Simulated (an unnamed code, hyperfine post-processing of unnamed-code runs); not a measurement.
# A contact shift by hand: 31P in LiMnPO4

A spin-polarised calculation (DFT, PBEsol+U, plane-wave PAW, default files (PAW set soft_2), collinear spin, scalar-relativistic; the unnamed code) with all Mn moments parallel (S = 2.5 each) puts a spin density ρ↑ − ρ↓ of 0.4049 e/Å³, counted along the moments, at one P nucleus (6 Mn through links of 108° (2) and 128 to 136° (4)). Take g = 2, spin-only moments and Θ = 0 K (a pure Curie law); γ/2π of 31P is 17.2515 MHz/T.

**Task.** Find the contact field, the hyperfine constant and the contact shift at 340 K and 400 K, supposing that the crystal is a paramagnet with these local moments at both.

1. A spin density ρ_s carries a moment density μB ρ_s, and the contact field is B_c = (2μ₀/3) μB ρ_s. For 1 e/Å³ that is 7.769 T, so B_c = 3.146 T.

2. With H = A S·I summed over the ions, A = γB_c/(2πS) = 17.2515 × 3.146 / 2.5 = 21.7 MHz.

3. In a field B0 the paramagnet reaches only a fraction of saturation, M/M_sat = g μB (S + 1) B0 / [3 k_B (T − Θ)]. At 340 K this is 4.6098e-03 per tesla, or 1.08 % at 2.35 T.

4. The shift is that fraction of B_c over B0, so B0 drops out: δ = 3.146 × 4.6098e-03 × 10⁶ = 14500 ppm at 340 K.

5. At 400 K it scales by (340 − Θ)/(400 − Θ) = 0.850, to 12300 ppm.

6. The sign says that the spin at the nucleus is parallel to the Mn moments, as where half-filled orbitals delocalise onto the site. Over this level and the 2 others of the session's ladder with the same moment and an open gap (any hybrids aside), the field runs from 3.13 to 3.89 T. Spin flips in this cell gave a rough Θ of -32 K, not relied on, which would scale the first shift by 0.91. Orbital and pseudocontact parts are not included.

The run (unnamed code, SCF and fields at the nuclei, PBEsol+U, spin-polarised, LiMnPO4, 28 atoms, k-mesh 5×2×4, cutoff 420 eV) took 18 s on 8 threads of Intel Xeon 6975P-C (Granite Rapids), shared host.

[Hosts, paths, dates, database ids (printed as entryN), source tags and the programs' standing remarks are cut or masked in the printed files.]
